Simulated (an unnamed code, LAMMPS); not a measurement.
**What do other settings change for glassy 68GeO2-32ZnO (mol %) (91 atoms)?**

Density of this cell: 4.07 g/cm³. The cell holds 91 atoms: 23 Ge, 11 Zn and 57 O. Its edges and angles: a = 11.046 Å, b = 11.046 Å, c = 11.046 Å, α = 90.0°, β = 90.0°, γ = 90.0°. 91 atoms (23 Ge, 11 Zn, 57 O) placed at random at 4 g/cm³, melted at 4000 K for 10 ps at fixed volume with the Morse and Coulomb pair potential with partial charges (Pedone, Malavasi, Menziani, Cormack and Segre, J. Phys. Chem. B 110, 11780 (2006)). Quenched from 4000 K to 300 K at 50 K/ps and fixed volume, held 10 ps at zero pressure, then minimised at fixed cell.

Geometry: as in the input.

Reference run: Kohn-Sham DFT, PBE, PAW (set soft_2), plane waves (unnamed code), cutoff 420 eV, Γ point, fixed occupations.

| Property | Result |
| --- | --- |
| r.m.s. force component | 0.899 eV/Å |
| pressure | 6.625 GPa |
| gap (highest filled to lowest empty level) | 1.378 eV |
| SCF cycles | 10 |
| time | 37 s on 4 threads of Arm Neoverse V1, shared host |

**Question.** The same geometry is run again with each of these changes. How far do the results move, and how long does each run take?
- functional HSE06
- functional r2SCAN (500 eV)
- functional LDA
- functional PBE0
- functional PBEsol
- scf.convergence.dr2_threshold = 1e-09 and scf.n_extra_bands = 16

Differences are against the plane-wave reference (Kohn-Sham DFT, PBE, PAW (set soft_2), plane waves), whose r.m.s. force component is 0.899 eV/Å. Energies are set beside the reference only for runs with its functional, potentials and electron count. Times are for 4 threads of Arm Neoverse V1, shared host. The reference's time includes grids, which some other runs skip.

| run | Δ force, r.m.s. (meV/Å) | share of r.m.s. force (%) | Δ energy (meV/atom) | Δ pressure (GPa) | Δ gap (eV) | cycles | time | host memory (GiB) |
| --- | --- | --- | --- | --- | --- | --- | --- | --- |
| reference | - | - | - | - | - | 10 | 37 s | 2.0 |
| functional HSE06 | 200 | 22.3 | - | -5.37 | 1.69 | 20 | 10 min | 4.9 |
| functional r2SCAN (500 eV) | 147 | 16.4 | - | -5.65 | 0.521 | 10 | 77 s | 3.9 |
| functional LDA | 178 | 19.8 | - | -8.55 | -0.096 | 11 | 33 s | 1.9 |
| functional PBE0 | 199 | 22.1 | - | -5.47 | 2.44 | 20 | 10 min | 5.0 |
| functional PBEsol | 81.8 | 9.10 | - | -4.17 | -0.0476 | 11 | 33 s | 2.0 |
| scf.convergence.dr2_threshold = 1e-09 and scf.n_extra_bands = 16 | 0.008 | 8.0e-4 | 0 | 0 | 0 | 13 | 32 s | 2.0 |

Among the changes of functional, dispersion, potentials or spin set against this reference, functional HSE06 moves the forces most, by 200 meV/Å r.m.s. (22 %). The setting scf.convergence.dr2_threshold = 1e-09 and scf.n_extra_bands = 16 changes forces by 0.008 meV/Å r.m.s. The gap changes by +1.69 eV with HSE06. 

[Hosts, paths, dates, database ids (printed as entryN), source tags and the programs' standing remarks are cut or masked in the printed files.]
